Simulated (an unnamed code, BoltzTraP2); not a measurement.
# Band extrema and thermoelectric coefficients of BAs

Aim: where do the bands of BAs have their extrema, how heavy are electrons and holes, and what Seebeck coefficient follows?

Program: the unnamed code. Level of theory: DFT PBE, scalar-relativistic, plane waves, PAW. Results are calculated unless marked as measured.

Experimental background.

“Optical properties of cubic boron arsenide” (2019, arxiv:1911.04914) reports for BAs, zinc blende, by spectroscopic ellipsometry (CVT-grown opaque bulk crystals, 300 K): band gap (direct gap from square of absorption coefficient, average of two …) about 4.12 eV [Extrapolated from square of absorption coefficient from ellipsometry; average of two …].

## Step 1: The structure

It takes space group F-43m (No. 216, cubic). The conventional cell has a = 4.777 Å, b = 4.777 Å, c = 4.777 Å, α = 90.00°, β = 90.00°, γ = 90.00°. B has 4 As at 2.07 Å nearest. Nearest to As lie 4 B at 2.07 Å. Farther neighbours are not listed.

As a file:

```cif
data_structure
_symmetry_space_group_name_H-M 'P 1'
_symmetry_Int_Tables_number 1
_cell_length_a 3.3778
_cell_length_b 3.3778
_cell_length_c 3.3778
_cell_angle_alpha 60.000
_cell_angle_beta 60.000
_cell_angle_gamma 60.000
_cell_volume 27.25
loop_
_atom_site_label
_atom_site_type_symbol
_atom_site_fract_x
_atom_site_fract_y
_atom_site_fract_z
_atom_site_occupancy
B1 B 0.00000 0.00000 0.00000 1
As2 As 0.75000 0.75000 0.75000 1
```

## Step 2: A first look on a coarse mesh

A coarse mesh with broad smearing shows cheaply whether there is a gap and how far the cell is from rest. The later settings follow from it.

The input, input.yaml:

```yaml
crystal:
  lattice:
    - [0.0, 2.3885, 2.3885]
    - [2.3885, 0.0, 2.3885]
    - [2.3885, 2.3885, 0.0]
  atoms:
    - { symbol: B, position: [0.0, 0.0, 0.0] }
    - { symbol: As, position: [0.75, 0.75, 0.75] }
kpoints:
  mp_grid: { grid: [6, 6, 6] }
hamiltonian:
  xc: pbe
scf:
  occupations: { method: gaussian, width: 0.1 }
output:
  forces: true
  stress: true
  eigenvalues: true
```

The run is started by

```console
dft run input.yaml --threads 2 --pin off --max-ram 5120MiB --backend cpu --events-out ev --progress --plain --runs-dir out
```

Numbers of over 12 decimals in the logs are rounded to 6 here.

The log of the run:

```text
Engine: dft, x86_64-unknown-linux-gnu
Pseudopotentials: kind: paw
Pseudopotential: B, paw, valence charge 3, recommended cutoff 420 eV (normal), B.paw
Pseudopotential: As, paw, valence charge 15, recommended cutoff 420 eV (normal), As.paw
Functional definition: PBE
  parameter kappa = 0.804
  parameter beta = 0.066725
  exchange = pbe_x(kappa = kappa, mu = beta*pi^2/3)
  correlation = pbe_c(beta = beta)
Crystal: 2 atoms, lattice volume = 27.252 Å³
Basis set: ecut = 420 eV, 531 PW (Γ), exchange–correlation on 48×48×48 points (8 copies of the dense FFT grid, shifted against one another)
Bands: 13, of which v1, the nominal top of the filled ones, is band 9 counted from 1 (8 counted from 0)
Symmetry: 24 space group operations
Space group: F-43m (ITA 216), of the structure as read, at distance tolerance 3.0e-5 Å
k-points: 16 of 216 (time reversal used)
Non-local potential: B, projectors of the file, l = 0: 2, l = 1: 2, l = 2: 1
Non-local potential: As, projectors of the file, l = 0: 2, l = 1: 2, l = 2: 3, l = 3: 1
PAW form: soft (Blöchl's): semilocal exchange-correlation on the pseudo side does not see the compensation charge
PAW one-centre angular grid: B, 110 points (default); XC on 64 Gauss nodes
PAW one-centre angular grid: As, 590 points (default); XC on 64 Gauss nodes
Initial density: superposition of atomic densities (neutral atoms: chi_scale 0, normalization atom), corrected by the library's trained network
Initial wavefunctions: pseudopotential atomic-orbital guess
Functional: x = pbe(κ = 0.804, μ = 0.219515), c = pbe(β = 0.066725)
SCF iter   1: F=—  HF=-5012.081530 eV  |F-HF|=—  |Δ(HF+E_count)|=         —  Δρ=8.65e-4  dr2=1.40e-4  ethr=1.77e-3  ⟨swp⟩=5.1  Hψ=1180  notcnv=0
preconditioner: auto → none  [insulator: Δε(μ)=1.284 eV  Ē_g=12.417 eV  σ=0.100 eV  W_gap=1.00  n_scr=8 (ndim 8)  ℏωp=20.1 eV  f_vac=0.001  D(μ)=0.00/eV (n_scr^D=0)  ε∞_Penn≈3.6]
SCF iter   2: F=—  HF=-5012.081536 eV  |F-HF|=—  |Δ(HF+E_count)|=   5.86e-6  Δρ=4.67e-4  dr2=3.64e-5  ethr=7.77e-7  ⟨swp⟩=2.4  Hψ=478  notcnv=0
SCF iter   3: F=—  HF=-5012.081573 eV  |F-HF|=—  |Δ(HF+E_count)|=   3.71e-5  Δρ=2.10e-4  dr2=6.76e-6  ethr=2.02e-7  ⟨swp⟩=2.0  Hψ=350  notcnv=0
SCF iter   4: F=—  HF=-5012.081585 eV  |F-HF|=—  |Δ(HF+E_count)|=   1.26e-5  Δρ=3.86e-5  dr2=4.08e-7  ethr=3.76e-8  ⟨swp⟩=2.0  Hψ=271  notcnv=0
iter 5 did not close the SCF: its close was put off for the readings that it lacked (scf_convergence_deferred on its scf_iter line)
SCF iter   5: F=-5012.081585 eV  HF=-5012.081585 eV  |F-HF|=1.60e-8  |Δ(HF+E_count)|=   1.71e-8  Δρ=8.27e-6  dr2=1.41e-8  ethr=2.27e-9  ⟨swp⟩=2.0  Hψ=352  notcnv=0
SCF iter   6: F=-5012.081585 eV  HF=-5012.081585 eV  |F-HF|=1.74e-9  |Δ(HF+E_count)|=   2.16e-8  Δρ=3.08e-6  dr2=2.91e-9  ethr=7.84e-11  ⟨swp⟩=2.0  Hψ=657  notcnv=0
SCF 1 converged in 6 iterations: F = -5012.081585 eV  dr2 = 2.91e-9
  greatest PAW one-centre occupation: 0.999 electrons in one spin orbital (limit 2), on the As atom at site 1 (counted from 0), in its partial waves of l = 2
SCF converged after 6 iterations
Free energy (F): -5012.081585 eV
Harris-Foulkes:  -5012.081585 eV  (|F-HF|=1.74e-9)
Internal energy: -5012.081585 eV  (E = F + TS)
E sigma→0 (E₀):  -5012.081585 eV
Fermi energy:    11.769444 eV
--- Per-component energies (eV) ---
  E_band       = -210.158266
  E_kinetic    = 152.187546
  E_local      = -1694.072838  (includes V_loc(G=0)·N_el)
  E_nonlocal   = -657.821164
  E_hartree    = 940.154488
  E_xc         = -111.434969
  E_vxc        = -117.669024  (∫ρ·V_xc dr)
  E_paw        = -1915.319658  (= ΣΔE_a)
  E_vpaw       = 226.906685  (= ΣTr[D̂ρ^β])
  E_aug_tail   = 0.000007  (compensation charges beyond the density's cutoff)
  E_ewald      = -1725.774997
  E_smearing   = -0.000000  (= −TS)
  E_closure    = 0.000000  (closes the sum)
  Σ components = -5012.081585   (vs F -5012.081585, Δ=0.00e0)
--- Forces (eV/Å), atoms counted from 1 ---
  atom   1  B     -0.00000000    -0.00000000    -0.00000000
  atom   2  As    -0.00000000     0.00000000    -0.00000000
  max |Σ_I F_I| component: 5.19e-16 eV/Å
--- Stress (GPa, compression-positive) ---
        2.807681       0.000000       0.000000
        0.000000       2.807681       0.000000
       -0.000000       0.000000       2.807681
  P = ⅓ Tr σ = 2.8077 GPa (28.077 kbar)
--- Band table (eV; the first three rows and the last of 16) ---
  k-point 0: bands = [... 5 lower, -4.2734, 11.1319, 11.1319, 11.1319, 14.4103, 14.4103, 14.4103, 15.8058]
  k-point 1: bands = [... 5 lower, -3.8203, 8.1749, 10.4507, 10.4507, 14.4318, 15.2984, 15.2984, 17.7796]
  k-point 2: bands = [... 5 lower, -2.5541, 4.3959, 9.6171, 9.6171, 13.9926, 15.9691, 15.9691, 19.8275]
  k-point 15: bands = [... 5 lower, 0.0262, 2.9360, 5.9840, 6.1810, 14.9163, 15.1259, 19.8006, 20.0341]
```

Elapsed: 0.22 s, on 2 threads of AMD EPYC 9R45, shared host; peak memory 0.34 GiB; 0.32 s of CPU time.

A gap read on the k-mesh alone can miss the band edges.

This step gave:

- free energy: -5012.0816 eV
- pressure: 2.808 GPa
- energy per atom: -2506.0408 eV
- volume per atom: 13.63 Å³
- VBM k: 0, 0, 0
- CBM k: 0, 0.3333, 0.3333
- gap on the ground-state mesh: 1.281 eV
- direct gap on the ground-state mesh: 3.278 eV

The cell starts compressed (2.8 GPa), and the mesh shows a gap of 1.28 eV.

## Step 3: Relaxing the structure

Gaps and masses hang on the geometry, which is therefore relaxed at this level first.

input.yaml, the sections that differ from step 2:

```yaml
kpoints:
  mp_grid: { grid: [10, 10, 10] }
scf:
  occupations: { method: gaussian, width: 0.02 }
relax:
  adjacent_minimum: "off"
  f_tol: 0.005
  max_steps: 80
  cell: { stress_tol: 0.05 }
# crystal, hamiltonian, output: as in step 2
```

The log of the run:

```text
[...]
Crystal: 2 atoms, lattice volume = 27.252 Å³
Basis set: ecut = 420 eV, 531 PW (Γ), exchange–correlation on 48×48×48 points (8 copies of the dense FFT grid, shifted against one another)
Bands: 13, of which v1, the nominal top of the filled ones, is band 9 counted from 1 (8 counted from 0)
Symmetry: 24 space group operations
[...]
k-points: 47 of 1000 (time reversal used)
[...]
SCF iter   1: F=—  HF=-5012.100099 eV  |F-HF|=—  |Δ(HF+E_count)|=         —  Δρ=7.94e-4  dr2=9.93e-5  ethr=1.77e-3  ⟨swp⟩=6.0  Hψ=3364  notcnv=0
[...]
SCF iter   6: F=-5012.100282 eV  HF=-5012.100282 eV  |F-HF|=1.07e-8  |Δ(HF+E_count)|=   9.29e-9  Δρ=6.20e-6  dr2=7.64e-9  ethr=4.62e-10  ⟨swp⟩=2.4  Hψ=2014  notcnv=0
SCF 1 converged in 6 iterations: F = -5012.100282 eV  dr2 = 7.64e-9
[...]
relax step   1: F+E_penalty+E_count = -5012.10028247 eV  Δ(F+E_penalty+E_count) = +0.000e0 eV  max|allowed force component| = 2.766e-16 eV/Å  Δτ_max = 0.0000 Å  P = +2.769 GPa  Ω = 27.252 Å³  (6 SCF iters, dr2 threshold 1.00e-7 eV, accepted)
Crystal: 2 atoms, lattice volume = 27.650 Å³
Basis set: ecut = 420 eV, 537 PW (Γ), exchange–correlation on 48×48×48 points (8 copies of the dense FFT grid, shifted against one another)
[...]
iter 1 solved again at ethr=1.07e-5 eV; its pass at ethr=3.10e-3 eV (dr2=1.93e-3 eV) is discarded
[...]
SCF iter   5: F=-5012.104374 eV  HF=-5012.104374 eV  |F-HF|=5.67e-8  |Δ(HF+E_count)|=   1.92e-7  Δρ=1.71e-5  dr2=7.58e-8  ethr=1.11e-9  ⟨swp⟩=2.0  Hψ=2261  notcnv=0
SCF 2 converged in 5 iterations: F = -5012.104374 eV  dr2 = 7.58e-8
relax step   2: F+E_penalty+E_count = -5012.10437399 eV  Δ(F+E_penalty+E_count) = -4.092e-3 eV  max|allowed force component| = 7.055e-17 eV/Å  Δτ_max = 0.0000 Å  P = +0.750 GPa  Ω = 27.650 Å³  energy of the carried Pulay correction = -2.452e-4 eV  (5 SCF iters, dr2 threshold 2.00e-7 eV, accepted)
Crystal: 2 atoms, lattice volume = 27.801 Å³
[...]
SCF iter   5: F=-5012.104644 eV  HF=-5012.104644 eV  |F-HF|=9.73e-9  |Δ(HF+E_count)|=   3.72e-8  Δρ=7.29e-6  dr2=1.48e-8  ethr=1.11e-9  ⟨swp⟩=4.6  Hψ=2394  notcnv=0
SCF 3 converged in 5 iterations: F = -5012.104644 eV  dr2 = 1.48e-8
relax step   3: F+E_penalty+E_count = -5012.10464396 eV  Δ(F+E_penalty+E_count) = -2.700e-4 eV  max|allowed force component| = 1.073e-16 eV/Å  Δτ_max = 0.0000 Å  P = +0.023 GPa  Ω = 27.801 Å³  energy of the carried Pulay correction = -3.372e-4 eV  (5 SCF iters, dr2 threshold 2.00e-7 eV, accepted)
[...]
SCF iter   5: F=-5012.104996 eV  HF=-5012.104996 eV  |F-HF|=5.46e-12  |Δ(HF+E_count)|=  2.91e-10  Δρ=1.47e-7  dr2=3.63e-12  ethr=1.00e-12  ⟨swp⟩=5.2  Hψ=2260  notcnv=0
SCF 4 converged in 5 iterations: F = -5012.104996 eV  dr2 = 3.63e-12
relax step   4: F+E_penalty+E_count = -5012.10499585 eV  Δ(F+E_penalty+E_count) = -3.519e-4 eV  max|allowed force component| = 9.714e-17 eV/Å  Δτ_max = 0.0000 Å  P = +0.038 GPa  Ω = 27.801 Å³  stress off target by 3.84e-2 GPa  SCF on the basis re-selected at this cell (its energy is not comparable with the rows above)  (5 SCF iters)
basis re-selected at this cell: Δ(F+E_penalty+E_count) = -3.519e-4 eV, ΔP = +0.015 GPa vs the last step (what re-selecting the basis moved, of the pressure what is left beyond the Pulay correction that the steps carried, after the strain that the cell walked since its last selection, with what the two solves' SCF thresholds leave and, on support functions, any second-order correction that the steps lacked; it is no m [...]
SCF converged after 5 iterations
Free energy (F): -5012.104996 eV
[...]
Internal energy: -5012.104996 eV  (E = F + TS)
E sigma→0 (E₀):  -5012.104996 eV
Fermi energy:    11.412359 eV
[...]
--- Stress (GPa, compression-positive) ---
        0.038358       0.000000       0.000000
        0.000000       0.038358       0.000000
        0.000000       0.000000       0.038358
  P = ⅓ Tr σ = 0.0384 GPa (0.384 kbar)
--- Band table (eV; the first three rows and the last of 47) ---
  k-point 0: bands = [... 5 lower, -4.4128, 10.8104, 10.8104, 10.8104, 14.0667, 14.0667, 14.0667, 15.2325]
  k-point 1: bands = [... 5 lower, -4.2516, 9.4270, 10.5163, 10.5163, 14.1669, 14.4556, 14.4556, 16.1574]
  k-point 2: bands = [... 5 lower, -3.7764, 7.0962, 9.9536, 9.9536, 13.9196, 15.1634, 15.1634, 17.8301]
  k-point 46: bands = [... 5 lower, -0.1997, 2.7939, 5.5748, 5.8259, 15.3332, 15.6189, 18.5236, 18.6597]
--- Relaxed structure (3 steps of the walk, 3 accepted, 1 SCFs on fresh bases) ---
  F+E_penalty+E_count = -5012.10499585 eV   max|allowed force component| = 9.714e-17 eV/Å   (the final SCF, on the basis selected at the relaxed cell)
  cell:  # Å, volume = 27.8007 Å³
    - [0, 2.404411, 2.404411]
    - [2.404411, 0, 2.404411]
    - [2.404411, 2.404411, 0]
  atoms:
    - { symbol: B, position: [0, 0, 0] }
    - { symbol: As, position: [0.750000, 0.750000, 0.750000] }
```

Run time: 1.6 s. Hardware: 2 threads; peak memory 0.39 GiB.

Step by step:

```tsv
step	energy less that of the first step (eV)	largest force component (eV/Å)	pressure (GPa)	volume (Å³)
1	0.0000	0.0000	2.77	27.25
2	-0.0041	0.0000	0.75	27.65
3	-0.0044	0.0000	0.02	27.80
4*	-0.0047	0.0000	0.04	27.80
```

Relaxation steps marked * repeat the geometry before them on a plane-wave basis chosen anew for their cell, so energy and pressure can jump there.

The run keeps the 24 symmetry operations that it works with, so distortions that break them were not tested.

```tsv
conventional cell, symmetrised	before	after	change
a (Å)	4.777	4.809	+0.7 %
b (Å)	4.777	4.809	+0.7 %
c (Å)	4.777	4.809	+0.7 %
volume (Å³/atom)	13.63	13.90	+2.0 %
```

The relaxed structure:

```xyz
2
Lattice="0.0000 2.4044 2.4044 2.4044 0.0000 2.4044 2.4044 2.4044 0.0000" Properties=species:S:1:pos:R:3 pbc="T T T"
B     0.0000    0.0000    0.0000
As    3.6066    3.6066    3.6066
```

This step gave:

- free energy: -5012.1050 eV
- pressure: 0.03836 GPa
- energy per atom: -2506.0525 eV
- volume per atom: 13.90 Å³
- CBM k: 0, 0.4, 0.4
- gap on the ground-state mesh: 1.204 eV
- direct gap on the ground-state mesh: 3.256 eV

The relaxation ends with a pressure of 0.04 GPa.

## Step 4: Tighter thresholds

The runs that follow take small differences, which need a base closer to rest than an ordinary relaxation gives.

input.yaml, the sections that differ from step 3:

```yaml
crystal:
  lattice:
    - [0.0, 2.4044111616, 2.4044111616]
    - [2.4044111616, 0.0, 2.4044111616]
    - [2.4044111616, 2.4044111616, 0.0]
  atoms:
    - { symbol: B, position: [0.0, 0.0, 0.0] }
    - { symbol: As, position: [0.75, 0.75, 0.75] }
scf:
  occupations: { method: fixed }
relax:
  adjacent_minimum: "off"
  f_tol: 0.001
  max_steps: 60
  cell: { stress_tol: 0.01 }
# kpoints, hamiltonian, output: as in step 3
```

The log of the run:

```text
[...]
Crystal: 2 atoms, lattice volume = 27.801 Å³
Basis set: ecut = 420 eV, 537 PW (Γ), exchange–correlation on 48×48×48 points (8 copies of the dense FFT grid, shifted against one another)
Bands: 13, of which v1, the nominal top of the filled ones, is band 9 counted from 1 (8 counted from 0)
Symmetry: 24 space group operations
[...]
k-points: 47 of 1000 (time reversal used)
[...]
k-point 46: bands = [... 5 lower, -0.2033, 2.7907, 5.5719, 5.8230, 15.3284, 15.6135, 18.5174, 18.6538]
--- Relaxed structure (3 steps of the walk, 3 accepted, 2 SCFs on fresh bases) ---
[...]
cell:  # Å, volume = 27.8088 Å³
    - [0, 2.404644, 2.404644]
    - [2.404644, 0, 2.404644]
    - [2.404644, 2.404644, 0]
  atoms:
    - { symbol: B, position: [0, 0, 0] }
    - { symbol: As, position: [0.75, 0.75, 0.75] }
[key lines of the parts left out:]
SCF converged after 3 iterations
Free energy (F): -5012.104992 eV
Fermi energy:    10.805873 eV
P = ⅓ Tr σ = 0.0002 GPa (0.002 kbar)
```

Run time: 1.8 s. Hardware: 2 threads; peak memory 0.38 GiB.

Little changed from the start: no atom moved by 0.005 Å and no cell edge by 0.1 %.

This step gave:

```yaml
pressure: 1.63e-4 GPa
```

## Step 5: Band mesh and path

A mesh of 24×24×24 points at fixed density shows where the extrema lie and feeds the interpolation.

The input, input.yaml:

```yaml
crystal:
  lattice:
    - [0.0, 2.4046442926, 2.4046442926]
    - [2.4046442926, 0.0, 2.4046442926]
    - [2.4046442926, 2.4046442926, 0.0]
  atoms:
    - { symbol: B, position: [0.0, 0.0, 0.0] }
    - { symbol: As, position: [0.75, 0.75, 0.75] }
kpoints:
  mp_grid: { grid: [10, 10, 10] }
  band_path:
    path:
      - [[0.0, 0.0, 0.0], [-0.5, -0.5, 0.0], [-0.375, -0.375, 0.25]]
      - [[-0.375, 0.0, 0.375], [0.0, 0.0, 0.0], [0.0, 0.0, 0.5], [-0.5, -0.25, 0.25], [-0.5, -0.5, 0.0]]
    npoints: 8
hamiltonian:
  xc: pbe
scf:
  occupations: { method: gaussian, width: 0.01 }
  n_extra_bands: 8
output:
  eigenvalues: true
  boltztrap: { nscf_kmesh: [24, 24, 24] }
checkpoint:
  read: start.run
  write: ck
  compress: false
  write_wavefunctions: false
  write_every: 100000
```

The log of the run:

```text
Warning: checkpoint.read: basis.xc_grid differs: saved 2, current 1 (points along each axis for each point of the dense box; where the key is left out runs that use forces, runs that use the stress, dielectric runs by a finite field, finite-displacement phonons, runs of phonons.displacement_patterns under a GGA or a meta-GGA, phonons by method: dfpt, dielectric runs by the response, runs on support functions, runs on [...]
[...]
Crystal: 2 atoms, lattice volume = 27.809 Å³
Basis set: ecut = 420 eV, 537 PW (Γ)
Bands: 17, of which v1, the nominal top of the filled ones, is band 9 counted from 1 (8 counted from 0)
Symmetry: 24 space group operations
[...]
k-points: 47 of 1000 (time reversal used)
[...]
SCF iter   6: F=-5012.104991 eV  HF=-5012.104991 eV  |F-HF|=0.00e0  |Δ(HF+E_count)|=    0.00e0  Δρ=1.20e-10  dr2=3.09e-18  ethr=1.00e-12  ⟨swp⟩=1.0  Hψ=1786  notcnv=0
SCF 1 converged in 6 iterations: F = -5012.104991 eV  dr2 = 3.09e-18
[...]
NSCF: frozen V_eff on 50 k-points
[...]
SCF converged after 6 iterations
Free energy (F): -5012.104991 eV
[...]
Internal energy: -5012.104991 eV  (E = F + TS)
E sigma→0 (E₀):  -5012.104991 eV
Fermi energy:    11.408025 eV
[...]
--- Band table (eV; the first three rows and the last of 47) ---
  k-point 0: bands = [... 5 lower, -4.4148, 10.8059, 10.8059, 10.8059, 14.0618, 14.0618, 14.0618, 15.2243, ... 4 higher]
  k-point 1: bands = [... 5 lower, -4.2536, 9.4226, 10.5118, 10.5118, 14.1613, 14.4506, 14.4506, 16.1499, ... 4 higher]
  k-point 2: bands = [... 5 lower, -3.7785, 7.0923, 9.9493, 9.9493, 13.9136, 15.1582, 15.1582, 17.8232, ... 4 higher]
  k-point 46: bands = [... 5 lower, -0.2033, 2.7907, 5.5719, 5.8230, 15.3284, 15.6135, 18.5174, 18.6538, ... 4 higher]
```

Run time: 2.2 s. Hardware: 2 threads; peak memory 0.4 GiB.

Electronic bands along the path, in eV, zero at the Fermi level of the run; v1 is the highest filled band, c1 the lowest empty one:

```tsv
point	v3	v2	v1	c1	c2	c3	c4
Γ	-0.60	-0.60	-0.60	2.65	2.65	2.65	3.82
halfway	-4.69	-3.24	-3.24	1.07	3.89	6.70	6.70
X	-9.01	-4.59	-4.59	0.86	0.86	10.60	10.60
halfway	-8.91	-5.40	-4.45	1.01	2.20	9.94	10.03
U	-8.64	-6.41	-4.01	1.46	4.90	8.50	8.99
jump to K	-8.64	-6.41	-4.01	1.46	4.90	8.50	8.99
halfway	-5.69	-4.30	-1.72	3.29	4.25	5.10	6.30
Γ	-0.60	-0.60	-0.60	2.65	2.65	2.65	3.82
halfway	-5.47	-1.73	-1.73	2.36	4.01	4.01	7.16
L	-9.23	-2.39	-2.39	1.97	4.17	4.17	8.24
halfway	-8.76	-5.08	-3.60	3.33	4.12	6.76	8.32
W	-8.56	-5.96	-5.67	4.66	5.23	6.17	6.32
halfway	-8.81	-5.31	-5.19	2.29	2.39	8.96	9.24
X	-9.01	-4.59	-4.59	0.86	0.86	10.60	10.60
```

The electronic bands as a text plot (rows in eV, shown from -8.6 to 3.8 only):

```
    3.6 |+                       ++++ ++   +          ++    +
    3.0 | +     ++      +     ++++++++  +++          +
    2.5 |++                 ++       ++++++++       +        +
    2.0 |  ++     +    +   +                 +++++++          +
    1.5 |    +     ++ +  ++                                   ++
    1.0 |     ++++   ++++                                       +
    0.5 |         +++
   -0.1 |
   -0.6 |*                           ****
   -1.1 | *                      *****  ***
   -1.6 |  **                   *    *     **
   -2.1 |  **                 **   **        *****
   -2.7 |    *                     **    **       ***
   -3.2 |    ***            **   **                 **
   -3.7 |       **         *                          *
   -4.2 |         *    ****     ***        *         * *
   -4.7 |     **   ****                                 *      **
   -5.2 |              *      **            *         *  *   **
   -5.8 |               *       *                      *  ***
   -6.3 |       **       *****                          **
   -6.8 |                     **             **
   -7.3 |         *
   -7.8 |                   **                 *
   -8.3 |          **      *                           *****
         Γ           X  U|K            Γ         L        W     X
```

The path shows an indirect gap of 1.22 eV (valence top at Γ, conduction bottom between Γ and X). The least direct gap is 3.26 eV.

[end of part 1 of 2]

[Launcher and loader lines and one remark on files are left out of these logs.]

[Logs are printed without paths, hosts, clocks, repeated set-up lines and the standing remarks that a program may print on its own settings, such as how far it seeks lower states.]

[Hosts, paths, dates, database ids (printed as entryN), source tags and the programs' standing remarks are cut or masked in the printed files.]
